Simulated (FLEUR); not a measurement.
# Mn3ZnC: which magnetic order is lowest, part 2 of 2

A self-consistent run ends on one state, which hangs on the start. Several orders of Mn3ZnC are started in FLEUR and their energies compared.

FLEUR MaX-R8.1; PBEsol; all-electron FLAPW, Dirac cores, scalar-relativistic bands.

So far. Step 2 (Order 1, typed as ferro +++): After 26 cycles the largest moment stands at 2.37 μB.

### 3. Order 2, typed as ferri ++-

Another pattern of signs weighs the neighbour shells otherwise.

Contents of inp.xml:

```
<?xml version="1.0" encoding="UTF-8" standalone="no"?>
<fleurInput fleurInputVersion="0.39">
   <comment>
      Mn3ZnC
   </comment>
   <calculationSetup>
      <cutoffs Kmax="4.4" Gmax="13.2" GmaxXC="13.2" numbands="0"/>
      <scfLoop itmax="90" minDistance="0.00002" maxIterBroyd="15" imix="Anderson" alpha="0.05" precondParam="0.0" spinf="2.0" sdNocoIR="T"/>
      <coreElectrons ctail="T" frcor="F" kcrel="0" coretail_lmax="0"/>
      <xcFunctional name="PBEs" relativisticCorrections="F"/>
      <magnetism jspins="2"/>
      <soc l_soc="F" theta="0.0" phi="0.0" spav="F"/>
      <expertModes spex="0" secvar="F"/>
      <geometryOptimization l_f="F" forcealpha="1.0" forcemix="BFGS" epsdisp="0.00001" epsforce="0.00001"/>
      <ldaU l_linMix="F" mixParam="0.05" spinf="1.0"/>
   </calculationSetup>
   <cell>
      <bzIntegration valenceElectrons="61.0" mode="hist" fermiSmearingEnergy="0.00110248">
         <kPointListSelection listName="default-1"/>
         <xi:include xmlns:xi="http://www.w3.org/2001/XInclude" href="kpts.xml"> </xi:include>
      </bzIntegration>
      <xi:include xmlns:xi="http://www.w3.org/2001/XInclude" href="sym.xml"> </xi:include>
      <bulkLattice scale="1.0">
         <bravaisMatrix>
            <row-1>    7.3237035157539099     0.0000000000000000     0.0000000000000000</row-1>
            <row-2>    0.0000000000000000     7.3237035157539099     0.0000000000000000</row-2>
            <row-3>    0.0000000000000000     0.0000000000000000     7.3237035157539099</row-3>
         </bravaisMatrix>
      </bulkLattice>
   </cell>
   <atomSpecies>
      <species name="Manganese 3.501" element="Mn" atomicNumber="25">
         <mtSphere radius="2.28" gridPoints="753" logIncrement="0.016"/>
         <atomicCutoffs lmax="8" lnonsphr="6"/>
         <electronConfig flipSpins="F">
            <coreConfig>(1s1/2) (2s1/2) (2p1/2) (2p3/2)</coreConfig>
            <valenceConfig>(3s1/2) (3p1/2) (3p3/2) (4s1/2) (3d3/2) (3d5/2)</valenceConfig>
            <stateOccupation state="(3d3/2)" spinUp="1.2505" spinDown="0.7495"/>
            <stateOccupation state="(3d5/2)" spinUp="3.0" spinDown="0.0"/>
         </electronConfig>
         <energyParameters s="4" p="4" d="3" f="4"/>
         <lo type="SCLO" l="0" n="3" eDeriv="0"/>
         <lo type="SCLO" l="1" n="3" eDeriv="0"/>
      </species>
      <species name="Manganese -3.501" element="Mn" atomicNumber="25">
         <mtSphere radius="2.28" gridPoints="753" logIncrement="0.016"/>
         <atomicCutoffs lmax="8" lnonsphr="6"/>
         <electronConfig flipSpins="F">
            <coreConfig>(1s1/2) (2s1/2) (2p1/2) (2p3/2)</coreConfig>
            <valenceConfig>(3s1/2) (3p1/2) (3p3/2) (4s1/2) (3d3/2) (3d5/2)</valenceConfig>
            <stateOccupation state="(3d3/2)" spinUp="0.7495" spinDown="1.2505"/>
            <stateOccupation state="(3d5/2)" spinUp="0.0" spinDown="3.0"/>
         </electronConfig>
         <energyParameters s="4" p="4" d="3" f="4"/>
         <lo type="SCLO" l="0" n="3" eDeriv="0"/>
         <lo type="SCLO" l="1" n="3" eDeriv="0"/>
      </species>
      <species name="Zinc (Zn)" element="Zn" atomicNumber="30">
         <mtSphere radius="2.77" gridPoints="915" logIncrement="0.014"/>
         <atomicCutoffs lmax="10" lnonsphr="8"/>
         <electronConfig flipSpins="F">
            <coreConfig>(1s1/2) (2s1/2) (2p1/2) (2p3/2) (3s1/2) (3p1/2) (3p3/2)</coreConfig>
            <valenceConfig>(4s1/2) (3d3/2) (3d5/2)</valenceConfig>
         </electronConfig>
         <energyParameters s="4" p="4" d="3" f="4"/>
      </species>
      <species name="Carbon (C)" element="C" atomicNumber="6">
         <mtSphere radius="1.29" gridPoints="427" logIncrement="0.024"/>
         <atomicCutoffs lmax="6" lnonsphr="4"/>
         <electronConfig flipSpins="F">
            <coreConfig>(1s1/2)</coreConfig>
            <valenceConfig>(2s1/2) (2p1/2) (2p3/2)</valenceConfig>
            <stateOccupation state="(2p1/2)" spinUp="0.333333" spinDown="0.333333"/>
            <stateOccupation state="(2p3/2)" spinUp="0.666667" spinDown="0.666667"/>
         </electronConfig>
         <energyParameters s="2" p="2" d="3" f="4"/>
      </species>
   </atomSpecies>
   <atomGroups>
      <atomGroup species="Manganese 3.501">
         <relPos label="                   1">.0000000000 1.000/2.000 1.000/2.000</relPos>
         <relPos label="                   2">1.000/2.000 1.000/2.000 .0000000000</relPos>
         <force calculate="T" relaxXYZ="TTT"/>
      </atomGroup>
      <atomGroup species="Manganese -3.501">
         <relPos label="                   3">1.000/2.000 .0000000000 1.000/2.000</relPos>
         <force calculate="T" relaxXYZ="TTT"/>
      </atomGroup>
      <atomGroup species="Zinc (Zn)">
         <relPos label="                   4">.0000000000 .0000000000 .0000000000</relPos>
         <force calculate="T" relaxXYZ="TTT"/>
      </atomGroup>
      <atomGroup species="Carbon (C)">
         <relPos label="                   5">1.000/2.000 1.000/2.000 1.000/2.000</relPos>
         <force calculate="T" relaxXYZ="TTT"/>
      </atomGroup>
   </atomGroups>
   <output dos="F" band="F" slice="F">
      <bandDOS minEnergy="-.5*Htr" maxEnergy="0.5*Htr" sigma="0.015" storeEVData="T"/>
      <plotting iplot="0" polar="F">
         <plot TwoD="T" vec1="  1.0  0.0  0.0" vec2="  0.0  1.0  0.0" vec3="  0.0  0.0  1.0" zero="  0.0  0.0  0.0" file="plot"/>
      </plotting>
      <moessbauerParams electricFieldGradient="F" isomerShift="F" coreHyperfine="F" valenceHyperfine="F"/>
   </output>
</fleurInput>
```

Contents of crystal.txt:

```
Mn3ZnC
&input film=F cartesian=F /
3.87553700000  0.00000000000  0.00000000000
0.00000000000  3.87553700000  0.00000000000
0.00000000000  0.00000000000  3.87553700000
1.8897261246
1.0 1.0 1.0

5
25 0.00000000000  0.50000000000  0.50000000000 : 3.501
25 0.50000000000  0.50000000000  0.00000000000 : 3.501
25 0.50000000000  0.00000000000  0.50000000000 : -3.501
30 0.00000000000  0.00000000000  0.00000000000
6 0.50000000000  0.50000000000  0.50000000000

&kpt div1=8 div2=8 div3=8 gamma=T /
```

Launch:

```sh
$ OMP_NUM_THREADS=1 inpgen -f crystal.txt > inpgen.log  # inp.xml is then edited as shown
$ OMP_NUM_THREADS=1 mpirun -n 4 fleur_MPI > fleur.log
```

Output:

```text
[banner, memory and clock lines left out]
Welcome to FLEUR        (www.flapw.de)
      MaX-Release 8.1          (www.max-centre.eu)

 ========== k-point set info ==========
 Selected k-point list: default-1
 k-point list type: mesh
 0 x 0 x 0
 Number of k points: 76

 ------------Calculation Setup---------------------------
 Number of PE/node        :            4
 Number of OMP-threads    :            1
 k-points in parallel     :            4
 pe's per k-point         :            1
 No of k-point loops      :           19
 Eigenvalue solver        :       lapack
 Number of basis functions:          617
 Approximate size of matrices (H+S) per k-point:         0.006 GB
 Iteration:     1   Distance:      27.34148108 me/bohr^3
 Iteration:     2   Distance:      21.69818547 me/bohr^3
 Iteration:     3   Distance:      11.62255581 me/bohr^3
 Iteration:     4   Distance:      11.02956251 me/bohr^3
 Iteration:     5   Distance:      10.63917830 me/bohr^3
 Iteration:     6   Distance:       8.07257525 me/bohr^3
 Iteration:     7   Distance:       6.92801593 me/bohr^3
 Iteration:     8   Distance:       6.23403129 me/bohr^3
 Iteration:     9   Distance:       5.99489882 me/bohr^3
 Iteration:    10   Distance:       4.64127535 me/bohr^3
[... 50 iterations left out ...]
 Iteration:    61   Distance:       0.00283928 me/bohr^3
 Iteration:    62   Distance:       0.00138257 me/bohr^3
 Iteration:    63   Distance:       0.00086919 me/bohr^3
 Iteration:    64   Distance:       0.00075141 me/bohr^3
 Iteration:    65   Distance:       0.00064729 me/bohr^3
 Iteration:    66   Distance:       0.00047084 me/bohr^3
 Iteration:    67   Distance:       0.00019770 me/bohr^3
 Iteration:    68   Distance:       0.00018904 me/bohr^3
 Iteration:    69   Distance:       0.00008845 me/bohr^3
 Iteration:    70   Distance:       0.00000786 me/bohr^3

 ********************************************************************
 Run finished successfully
 Stop message:
   all done
 ********************************************************************

--- out.xml (last complete iteration) ---
<iteration numberForCurrentRun="   70" overallNumber="   70">
         [... left out ...]
         <bandgap value="0.0095740346" units="eV"/>
         <sumValenceSingleParticleEnergies value="-30.9506736304" units="Htr"/>
         <FermiEnergy value="0.3923678303" units="Htr"/>
         <valenceDensity>
            <mtCharges spin="1">
               <mtCharge atomType="1" total="7.7232565" s="1.1573323" p="3.1895474" d="3.3523444" f="0.0183814"/>
               <mtCharge atomType="2" total="5.6040690" s="1.1364497" p="3.1757239" d="1.2662458" f="0.0192352"/>
               <mtCharge atomType="3" total="5.9472990" s="0.4456650" p="0.4668556" d="4.9956434" f="0.0275208"/>
               <mtCharge atomType="4" total="0.8998993" s="0.3171952" p="0.5738981" d="0.0080053" f="0.0007160"/>
            </mtCharges>
            <mtCharges spin="2">
               <mtCharge atomType="1" total="6.0719749" s="1.1406022" p="3.1802930" d="1.7257853" f="0.0190608"/>
               <mtCharge atomType="2" total="8.1643426" s="1.1687202" p="3.2011198" d="3.7703226" f="0.0186149"/>
               <mtCharge atomType="3" total="5.9794903" s="0.4620771" p="0.4957186" d="4.9856877" f="0.0256434"/>
               <mtCharge atomType="4" total="0.9157784" s="0.3192421" p="0.5876735" d="0.0080727" f="0.0007106"/>
            </mtCharges>
            <spinDependentCharge spin="1" total="30.8394855" interstitial="2.9417053" mtSpheres="27.8977802"/>
            <spinDependentCharge spin="2" total="30.1605145" interstitial="2.9569533" mtSpheres="27.2035612"/>
            <totalCharge value="61.0000000000"/>
         </valenceDensity>
         [... left out ...]
         <magneticMomentsInMTSpheres units="muBohr">
            <globalMagMoment atomType="1" vec="0.00000   0.00000   1.65128"/>
            <localMagMoment atomType="1" vec="0.00000   0.00000   1.65128"/>
            <globalMagMoment atomType="2" vec="0.00000   0.00000  -2.56027"/>
            <localMagMoment atomType="2" vec="0.00000   0.00000  -2.56027"/>
            <globalMagMoment atomType="3" vec="0.00000   0.00000  -0.03219"/>
            <localMagMoment atomType="3" vec="0.00000   0.00000  -0.03219"/>
            <globalMagMoment atomType="4" vec="0.00000   0.00000  -0.01588"/>
            <localMagMoment atomType="4" vec="0.00000   0.00000  -0.01588"/>
         </magneticMomentsInMTSpheres>
         [... left out ...]
         <totalEnergy value="    -5305.3177566838" units="Htr">
            <sumOfEigenvalues value="    -3050.8016026101">
               <coreElectrons value="-3019.8509289797"/>
               <valenceElectrons value="-30.9506736304"/>
            </sumOfEigenvalues>
            <densityCoulombPotentialIntegral value="-8132.1098446741"/>
            <densityEffectivePotentialIntegral value="-8432.0088776556"/>
            <chargeDenXCDenIntegral value="-228.9910650330"/>
            <FockExchangeEnergyValence value="0.0000000000"/>
            <FockExchangeEnergyCore value="0.0000000000"/>
         [... left out ...]
            <tkbTimesEntropy value="0.0005409019"/>
            <freeEnergy value="-5305.3182975857"/>
            <extrapolationTo0K value="-5305.3180271348"/>
         </totalEnergy>
         <densityConvergence units="me/bohr^3">
            <chargeDensity spin="1" distance="0.0000055749"/>
            <chargeDensity spin="2" distance="0.0000051034"/>
            <overallChargeDensity distance="0.0000078552"/>
            <spinDensity distance="0.0000072487"/>
         </densityConvergence>
      </iteration>
```

It took 19 min on 4 MPI ranks of Arm Neoverse N1, shared host; peak memory 0.38 GiB.

Spin moment in the muffin-tin sphere by atom:

```
atom  spin moment in the muffin-tin sphere (μB)
 Mn1                                       1.65
 Mn2                                       1.65
 Mn3                                      -2.56
 Zn4                                      -0.03
  C5                                      -0.02
```

Numbers from this step:

| Item | Value |
| --- | --- |
| free energy | -144365.0654 eV |
| program's band gap on this mesh (in a metal only a level spacing) | 0.009574 eV |
| magnetization | 0.679 μB |
| final state | ferrimagnetic |

It lies 73.8 meV a seeded atom over the first start, and its largest moment is 2.56 μB against 2.37 μB.

### 4. Order 3, typed as no spin polarisation

Without spin polarisation no moment can form, so the difference from the other runs is what forming moments gains.

Edit inp.xml of step 3 so:

```diff
@@ -10,3 +10,3 @@
       <xcFunctional name="PBEs" relativisticCorrections="F"/>
-      <magnetism jspins="2"/>
+      <magnetism jspins="1"/>
       <soc l_soc="F" theta="0.0" phi="0.0" spav="F"/>
@@ -31,3 +31,3 @@
    <atomSpecies>
-      <species name="Manganese 3.501" element="Mn" atomicNumber="25">
+      <species name="Manganese (Mn)" element="Mn" atomicNumber="25">
          <mtSphere radius="2.28" gridPoints="753" logIncrement="0.016"/>
@@ -37,17 +37,4 @@
             <valenceConfig>(3s1/2) (3p1/2) (3p3/2) (4s1/2) (3d3/2) (3d5/2)</valenceConfig>
-            <stateOccupation state="(3d3/2)" spinUp="1.2505" spinDown="0.7495"/>
-            <stateOccupation state="(3d5/2)" spinUp="3.0" spinDown="0.0"/>
-         </electronConfig>
-         <energyParameters s="4" p="4" d="3" f="4"/>
-         <lo type="SCLO" l="0" n="3" eDeriv="0"/>
-         <lo type="SCLO" l="1" n="3" eDeriv="0"/>
-      </species>
-      <species name="Manganese -3.501" element="Mn" atomicNumber="25">
-         <mtSphere radius="2.28" gridPoints="753" logIncrement="0.016"/>
-         <atomicCutoffs lmax="8" lnonsphr="6"/>
-         <electronConfig flipSpins="F">
-            <coreConfig>(1s1/2) (2s1/2) (2p1/2) (2p3/2)</coreConfig>
-            <valenceConfig>(3s1/2) (3p1/2) (3p3/2) (4s1/2) (3d3/2) (3d5/2)</valenceConfig>
-            <stateOccupation state="(3d3/2)" spinUp="0.7495" spinDown="1.2505"/>
-            <stateOccupation state="(3d5/2)" spinUp="0.0" spinDown="3.0"/>
+            <stateOccupation state="(3d3/2)" spinUp="1.000000" spinDown="1.000000"/>
+            <stateOccupation state="(3d5/2)" spinUp="1.500000" spinDown="1.500000"/>
          </electronConfig>
@@ -79,8 +66,5 @@
    <atomGroups>
-      <atomGroup species="Manganese 3.501">
+      <atomGroup species="Manganese (Mn)">
          <relPos label="                   1">.0000000000 1.000/2.000 1.000/2.000</relPos>
          <relPos label="                   2">1.000/2.000 1.000/2.000 .0000000000</relPos>
-         <force calculate="T" relaxXYZ="TTT"/>
-      </atomGroup>
-      <atomGroup species="Manganese -3.501">
          <relPos label="                   3">1.000/2.000 .0000000000 1.000/2.000</relPos>
```

Contents of crystal.txt:

```
Mn3ZnC
&input film=F cartesian=F /
3.87553700000  0.00000000000  0.00000000000
0.00000000000  3.87553700000  0.00000000000
0.00000000000  0.00000000000  3.87553700000
1.8897261246
1.0 1.0 1.0

5
25 0.00000000000  0.50000000000  0.50000000000
25 0.50000000000  0.50000000000  0.00000000000
25 0.50000000000  0.00000000000  0.50000000000
30 0.00000000000  0.00000000000  0.00000000000
6 0.50000000000  0.50000000000  0.50000000000

&kpt div1=8 div2=8 div3=8 gamma=T /
```

Output:

```text
[banner, memory and clock lines left out]
Welcome to FLEUR        (www.flapw.de)
      MaX-Release 8.1          (www.max-centre.eu)

 ========== k-point set info ==========
 Selected k-point list: default-1
 k-point list type: mesh
 0 x 0 x 0
 Number of k points: 36

 [... set-up left out ...]
 Iteration:     1   Distance:      28.31676098 me/bohr^3
 Iteration:     2   Distance:      22.83137840 me/bohr^3
 Iteration:     3   Distance:      12.21398976 me/bohr^3
 Iteration:     4   Distance:       8.85638100 me/bohr^3
 Iteration:     5   Distance:       5.71424484 me/bohr^3
[...]
<FermiEnergy value="0.3834445220" units="Htr"/>
         [... left out ...]
         <totalEnergy value="    -5305.2948516362" units="Htr">
            <sumOfEigenvalues value="    -3051.4718655322">
               <coreElectrons value="-3020.3040955101"/>
               <valenceElectrons value="-31.1677700221"/>
            </sumOfEigenvalues>
         [... left out ...]
            <freeEnergy value="-5305.2959024321"/>
            <extrapolationTo0K value="-5305.2953770342"/>
         </totalEnergy>
         <densityConvergence units="me/bohr^3">
            <chargeDensity spin="1" distance="0.0000117765"/>
         </densityConvergence>
      </iteration>
```

Wall time 67 s (4 MPI ranks); peak memory 0.25 GiB.

Read from the output:

```yaml
free_energy: -144364.4560 eV
program_s_band_gap_on_this_mesh_in_a_metal_only_a_level_spacing: 0.001498 eV
final_state: non-magnetic (no spin polarisation)
```

It lies 277 meV a seeded atom over the first start.

### 5. The states side by side

Free energies are divided by the number of seeded atoms.

Orders:

```
               start                                  final state  typed order kept  energy over the lowest (meV a seeded atom)  largest sphere moment (μB)  net moment (μB a primitive cell)  mesh matched  CPU time (s)
           ferro +++  ferromagnetic, with opposed induced moments               yes                                           0                       2.373                             6.956           yes         668.9
           ferri ++-                                ferrimagnetic               yes                                        73.8                        2.56                             0.679           yes          3808
no spin polarisation                                 non-magnetic                 -                                       276.9                           0                                 0           yes         262.4
```

### 6. What came out

```
lowest state found                 : ferromagnetic (typed ferro +++)
largest site spin moment           : 2.37 μB
next finished state                : ferrimagnetic, 73.8 meV a seeded atom higher
energy gained by spin polarisation : 277 meV a seeded atom
```

The lowest state found is ferromagnetic, reached from the start ferro +++, with moments up to 2.37 μB. The next finished state costs 74 meV a seeded atom. This is the lowest of 3 finished starts, no proof of the ground state.

[Logs and program files are shortened in this print: banners, set-up blocks, solver, clock and traceback lines can be left out without a mark of their own.]

[Logs are printed without paths, hosts, clocks, repeated set-up lines and the standing remarks that a program may print on its own settings, such as how far it seeks lower states.]

[Hosts, paths, dates, database ids (printed as entryN), source tags and the programs' standing remarks are cut or masked in the printed files.]

[Where a cell is said to come from a database of computed structures, the database is the Materials Project.]
